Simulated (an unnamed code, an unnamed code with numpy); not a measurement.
# Electron–phonon renormalisation of the gap of ZnO (zincite), part 7 of 7

How does the gap of ZnO (zincite) change when the atoms vibrate?

unnamed code; DFT PBE, scalar-relativistic, plane waves, PAW.

So far, gap on the ground-state mesh (eV): step 2 (run at the given cell) 0.804; step 5 (reference at rest, 4 atoms) 0.804; step 6 (frozen phonon, mode 12, mode frequency 531.22 cm⁻¹) 0.791; step 15 (phonons, k-mesh 10×10×6, q mesh 2×2×1) 0.804; step 23 (another volume, V/V0 0.985) 0.817.

## 26. Another volume, V/V0 1.015

A slightly different volume, for the modes' and the gap's change with it.

The cell differs from the one that the last finished run ended in (a 3.225 → 3.265 Å, b 3.225 → 3.265 Å, c 5.204 → 5.232 Å).

The input, input.yaml:

```yaml
crystal:
  lattice:
    - [3.2654738193, 0.0, 0.0]
    - [-1.6327369097, 2.8279832829, 0.0]
    - [0.0, 0.0, 5.2316084761]
  atoms:
    - { symbol: Zn, position: [0.3333333333, 0.6666666667, 0.4989844649] }
    - { symbol: Zn, position: [0.6666666667, 0.3333333333, -0.0010155351] }
    - { symbol: O, position: [0.6666666667, 0.3333333333, 0.3800255351] }
    - { symbol: O, position: [0.3333333333, 0.6666666667, 0.8800255351] }
kpoints:
  mp_grid: { grid: [9, 9, 6] }
hamiltonian:
  xc: pbe
scf:
  occupations: { method: fixed }
output:
  forces: true
  stress: true
  eigenvalues: true
relax:
  adjacent_minimum: "off"
  f_tol: 0.001
  max_steps: 60
  cell: { stress_tol: 0.01, fix: [volume] }
```

Started as:

```console
dft run input.yaml --threads 4 --pin off --max-ram 16384MiB --backend cpu --events-out ev --progress --plain --runs-dir out
```

Numbers of over 12 decimals in the logs are rounded to 6 here.

The program printed:

```text
[...]
Crystal: 4 atoms, lattice volume = 48.312 Å³
Basis set: ecut = 420 eV, 965 PW (Γ), exchange–correlation on 48×48×72 points (8 copies of the dense FFT grid, shifted against one another)
Bands: 22, of which v1, the nominal top of the filled ones, is band 18 counted from 1 (17 counted from 0)
Symmetry: 12 space group operations
[...]
k-points: 48 of 486 (time reversal used)
[...]
cell:  # Å, volume = 48.3124 Å³
    - [3.257550, 2.8797490284031255e-11, 1.4697881887441595e-19]
    - [-1.628775, 2.821121, 0]
    - [2.3547444480700727e-19, 0, 5.257091]
  atoms:
    - { symbol: Zn, position: [0.333333, 0.666667, 0.499953] }
    - { symbol: Zn, position: [0.666667, 0.333333, -4.7399996223044696e-5] }
    - { symbol: O, position: [0.666667, 0.333333, 0.379057] }
    - { symbol: O, position: [0.333333, 0.666667, 0.879057] }
[key lines of the parts left out:]
SCF converged after 7 iterations
Free energy (F): -7773.684556 eV
Fermi energy:    7.005628 eV
P = ⅓ Tr σ = 2.7452 GPa (27.452 kbar)
```

Run time: 5.5 s. Hardware: 4 threads of Intel Xeon 6975P-C (Granite Rapids), shared host; peak memory 0.46 GiB; 20 s of CPU time.

The steps of the relaxation:

```csv
step,energy less that of the first step (eV),largest force component (eV/Å),pressure (GPa),volume (Å³)
1,0.0000,0.0015,2.73,48.31
2,-0.0004,0.0076,2.74,48.31
3,-0.0005,0.0096,2.74,48.31
4,-0.0005,0.0052,2.74,48.31
5,-0.0005,0.0000,2.74,48.31
6*,-0.0005,0.0002,2.75,48.31
7,-0.0005,0.0000,2.75,48.31
8*,-0.0006,0.0000,2.75,48.31
```

Relaxation steps marked * repeat the geometry before them on a plane-wave basis chosen anew for their cell, so energy and pressure can jump there.

Forces are held to the 12 operations that the run works with; a distortion that breaks them can't arise in this run.

```csv
"conventional cell, symmetrised",before,after,change
a (Å),3.265,3.258,-0.2 %
b (Å),3.265,3.258,-0.2 %
c (Å),5.232,5.257,+0.5 %
volume (Å³/atom),12.08,12.08,+0.0 %
```

Final coordinates:

```cif
data_structure
_symmetry_space_group_name_H-M 'P 1'
_symmetry_Int_Tables_number 1
_cell_length_a 3.2575
_cell_length_b 3.2575
_cell_length_c 5.2571
_cell_angle_alpha 90.000
_cell_angle_beta 90.000
_cell_angle_gamma 120.000
_cell_volume 48.31
loop_
_atom_site_label
_atom_site_type_symbol
_atom_site_fract_x
_atom_site_fract_y
_atom_site_fract_z
_atom_site_occupancy
Zn1 Zn 0.33333 0.66667 0.49995 1
Zn2 Zn 0.66667 0.33333 0.99995 1
O3 O 0.66667 0.33333 0.37906 1
O4 O 0.33333 0.66667 0.87906 1
```

Numbers from this step:

```yaml
free_energy: -7773.6846 eV
pressure: 2.745 GPa
energy_per_atom: -1943.4211 eV
volume_per_atom: 12.08 Å³/atom
gap_on_the_ground_state_mesh: 0.7738 eV
direct_gap_on_the_ground_state_mesh: 0.7738 eV
```

For the gap on the ground-state mesh, step 23 gave 0.817 eV; this run, with V/V0 1.015, gives 0.774 eV.

## 27. Band edges at this volume, V/V0 1.015

The input, input.yaml:

```yaml
crystal:
  lattice:
    - [3.2575499046, 0.0, 0.0]
    - [-1.6287749523, 2.8211209715, 0.0]
    - [0.0, 0.0, 5.2570909641]
  atoms:
    - { symbol: Zn, position: [0.3333333333, 0.6666666667, 0.4999526] }
    - { symbol: Zn, position: [0.6666666667, 0.3333333333, -4.74e-05] }
    - { symbol: O, position: [0.6666666667, 0.3333333333, 0.3790574] }
    - { symbol: O, position: [0.3333333333, 0.6666666667, 0.8790574] }
kpoints:
  mp_grid: { grid: [9, 9, 6] }
hamiltonian:
  xc: pbe
scf:
  occupations: { method: gaussian, width: 0.01 }
  n_extra_bands: 10
output:
  eigenvalues: true
  eigenstates: { kpoints: [[0.0, 0.0, 0.0], [0.0, 0.0, 0.0]] }
checkpoint:
  read: start.run
  write: ck
  compress: false
  write_wavefunctions: false
  write_every: 100000
```

The program printed:

```text
[...]
Crystal: 4 atoms, lattice volume = 48.312 Å³
Basis set: ecut = 420 eV, 965 PW (Γ)
Bands: 28, of which v1, the nominal top of the filled ones, is band 18 counted from 1 (17 counted from 0)
Symmetry: 12 space group operations
[...]
k-points: 48 of 486 (time reversal used)
[...]
--- Band table (eV; the first three rows and the last of 48) ---
  k-point 0: bands = [... 14 lower, 6.2321, 6.9208, 7.0056, 7.0056, 7.7794, 12.1960, 15.1507, 19.8654, ... 6 higher]
  k-point 1: bands = [... 14 lower, 6.2850, 6.3616, 6.9554, 6.9554, 8.4237, 11.9568, 15.3658, 19.8705, ... 6 higher]
  k-point 2: bands = [... 14 lower, 6.4289, 6.4289, 6.8162, 6.8162, 9.4193, 11.3191, 15.9908, 18.4167, ... 6 higher]
  k-point 47: bands = [... 14 lower, 4.3661, 4.3661, 5.7826, 5.7826, 14.9231, 14.9231, 14.9986, 14.9986, ... 6 higher]
[key lines of the parts left out:]
SCF converged after 2 iterations
Free energy (F): -7773.684663 eV
Fermi energy:    7.392557 eV
```

Run time: 0.72 s. Hardware: 4 threads; peak memory 0.43 GiB.

Numbers from this step:

```yaml
free_energy: -7773.6847 eV
energy_per_atom: -1943.4212 eV
```

## 28. Phonons, k-mesh 9×9×6, q mesh 3×3×2 (run 3)

input.yaml, the sections that differ from step 27:

```yaml
scf:
  occupations: { method: fixed }
output:
  eigenvalues: true
phonons:
  method: dfpt
  qmesh: [3, 3, 2]
  temperatures: { t_max: 1000, t_step: 50 }
  qpath:
    path:
      - [[0.0, 0.0, 0.0], [0.5, 0.0, 0.0], [0.33333333, 0.33333333, 0.0], [0.0, 0.0, 0.0], [0.0, 0.0, 0.5], [0.5, 0.0, 0.5], [0.33333333, 0.33333333, 0.5], [0.0, 0.0, 0.5]]
      - [[0.5, 0.0, 0.5], [0.5, 0.0, 0.0]]
      - [[0.33333333, 0.33333333, 0.5], [0.33333333, 0.33333333, 0.0]]
    npoints: 10
# crystal, kpoints, hamiltonian: as in step 27
# checkpoint: removed
```

The program printed:

```text
[...]
Crystal: 4 atoms, lattice volume = 48.312 Å³
Basis set: ecut = 420 eV, 965 PW (Γ), exchange–correlation on 48×48×72 points (8 copies of the dense FFT grid, shifted against one another)
Bands: 22, of which v1, the nominal top of the filled ones, is band 18 counted from 1 (17 counted from 0)
Symmetry: 12 space group operations
k-points: 48 of 486 (time reversal used)
[...]
ω (cm⁻¹)  modes    IR ((D/Å)²/amu)
[...]
optical modes at Γ + LO–TO along q̂ = [0.0000, 0.0000, 1.0000]:
      ω (cm⁻¹)  modes    IR ((D/Å)²/amu)
[...]
378.93      2            32.3714
        410.22      2             0.0000
        522.21      1             0.0000
        522.60      1            17.0323
--- Phonons (arbitrary-q DFPT): 6 irreducible q on the 3×3×2 mesh ---
[...]
interpolated dispersion: 94 rows × 12 modes
[...]
[key lines of the parts left out:]
SCF converged after 9 iterations
Free energy (F): -7773.684556 eV
Fermi energy:    7.005628 eV
```

Wall time 2.4 min (4 threads); peak memory 1.5 GiB.

LO-TO term included. The phonon branches at the labelled points (cm⁻¹):

```csv
point,branch 1,branch 2,branch 3,branch 4,branch 9,branch 10,branch 11,branch 12
Γ,0,0,0,88,410,410,522,532
halfway,61,72,104,154,434,469,504,533
M,85,119,137,157,460,473,524,527
halfway,112,124,146,159,465,474,513,520
K,136,137,137,171,461,498,498,505
halfway,81,83,123,156,444,476,498,530
Γ,0,0,0,88,410,410,522,532
halfway,38,38,83,83,406,406,525,525
A,67,67,67,67,395,395,528,528
halfway,91,91,110,110,428,428,522,522
L,110,110,115,115,438,438,532,532
halfway,99,99,139,139,461,461,523,523
H,94,94,157,157,485,485,509,509
halfway,105,105,109,109,434,434,521,521
A,67,67,67,67,395,395,528,528
jump to L,110,110,115,115,438,438,532,532
halfway,95,109,131,137,454,457,526,532
M,85,119,137,157,460,473,524,527
jump to H,94,94,157,157,485,485,509,509
halfway,115,115,143,167,468,500,505,505
K,136,137,137,171,461,498,498,505
```

For the highest frequency, step 20 gave 544 cm⁻¹; this run, with V/V0 1.015, gives 533 cm⁻¹.

## 29. Thermal expansion and the gap

Mode Grüneisen parameters and the bulk modulus give the expansion, and the volume potential turns it into a shift of the gap.

This step: DFT PBE, scalar-relativistic, plane waves, PAW (unnamed code with numpy post-processing).

This step gave:

| Quantity | Value |
| --- | --- |
| bulk modulus | 150.2 GPa |
| mean Grüneisen | 0.685 |
| volume deformation potential of the gap | -1.424 eV |

Modes matched by rank; isotropic. Lattice part, by row:

```
T (K)  dV/V from the static cell (%)  volume expansion (1e-6/K)  gap shift (meV)
    0                          0.656                          -             -9.3
  100                          0.629                      -3.26               -9
  200                          0.634                       4.39               -9
  300                          0.706                       9.33            -10.1
  400                          0.813                       11.8            -11.6
  600                          1.074                       13.9            -15.3
  800                          1.362                       14.7            -19.4
```

## 30. Summary of results

```json
{
  "zero-point shift from zone-centre modes alone": "14 meV",
  "gap shift at 0 K, 2×2×1 cells (16 atoms)": "-25 meV ± 3",
  "gap shift at 0 K, 3×3×2 cells (72 atoms)": "-55 meV ± 4",
  "gap shift at 300 K, 3×3×2 cells (72 atoms)": "-64 meV ± 8",
  "gap shift at 600 K, 3×3×2 cells (72 atoms)": "-101 meV ± 13",
  "shift by zero-point expansion": "-9 meV",
  "further shift by expansion from 0 to 300 K": "-1 meV"
}
```

In words: Zero-point motion shifts the gap of ZnO (zincite) by about -55 meV in a supercell of 72 atoms. From 0 to 600 K the vibrations narrow the gap by 46 meV at fixed cell. The zero-point shift moves from -25 to -55 meV between the smallest and the largest supercell, so size matters more than the noise. The crystal is polar: long-wave LO modes that the supercell lacks would add about -126 meV at 0 K by a Fröhlich model. The method is adiabatic and samples the harmonic distribution with a few configurations. The expansion comes from force constants on a 3×3×2 mesh, too coarse for the soft acoustic modes that set it at low temperature. Among zone-centre modes the one at 391 cm⁻¹ moves the gap most. Zone-centre modes alone weigh one wavevector as if it stood for the whole zone. The cell is held at the given size, where this functional leaves a pressure of 4.9 GPa; gaps, masses and elastic constants belong to that cell. Heavy hole masses rest on level differences of a few meV, which the changing plane-wave count disturbs at this cutoff; they can be off by a quarter.

Calculation against experiment:

| quantity | measured | PBE |
| --- | --- | --- |
| band gap (direct gap) (eV) | 3.4 | 0.80 (-2.60 eV) |
| Raman mode, E2(low) (cm⁻¹) | 95 | 86 (-9.2 %) |
| Raman mode, A1(TO) (cm⁻¹) | 374 | 368 (-1.7 %) |
| Raman mode, E2(high) (cm⁻¹) | 434.6 | 423 (-2.6 %) |

Measured values from arxiv:0805.4641 (2008) and pmc:6864518 (2019).

Verdict: Measured modes were matched to the nearest mode of that symmetry; at PBE, 3 of them have a partner, and the computed frequencies miss them by 4.5 % on average (mean signed -4.5 %), which is fair agreement. The band gap is off by -2.60 eV: a clear miss. Local and semilocal functionals usually give gaps below the measured ones. Zero-point and thermal motion shift the measured gap. The grades are ours: good and fair within 3 and 7 % for the Raman mode. Zero-point motion and thermal expansion (measured at up to 300 K) are not in the computed Raman mode. Limits of convergence are named above.

[Launcher and loader lines and one remark on files are left out of these logs.]

[Logs are printed without paths, hosts, clocks, repeated set-up lines and the standing remarks that a program may print on its own settings, such as how far it seeks lower states.]

[Hosts, paths, dates, database ids (printed as entryN), source tags and the programs' standing remarks are cut or masked in the printed files.]
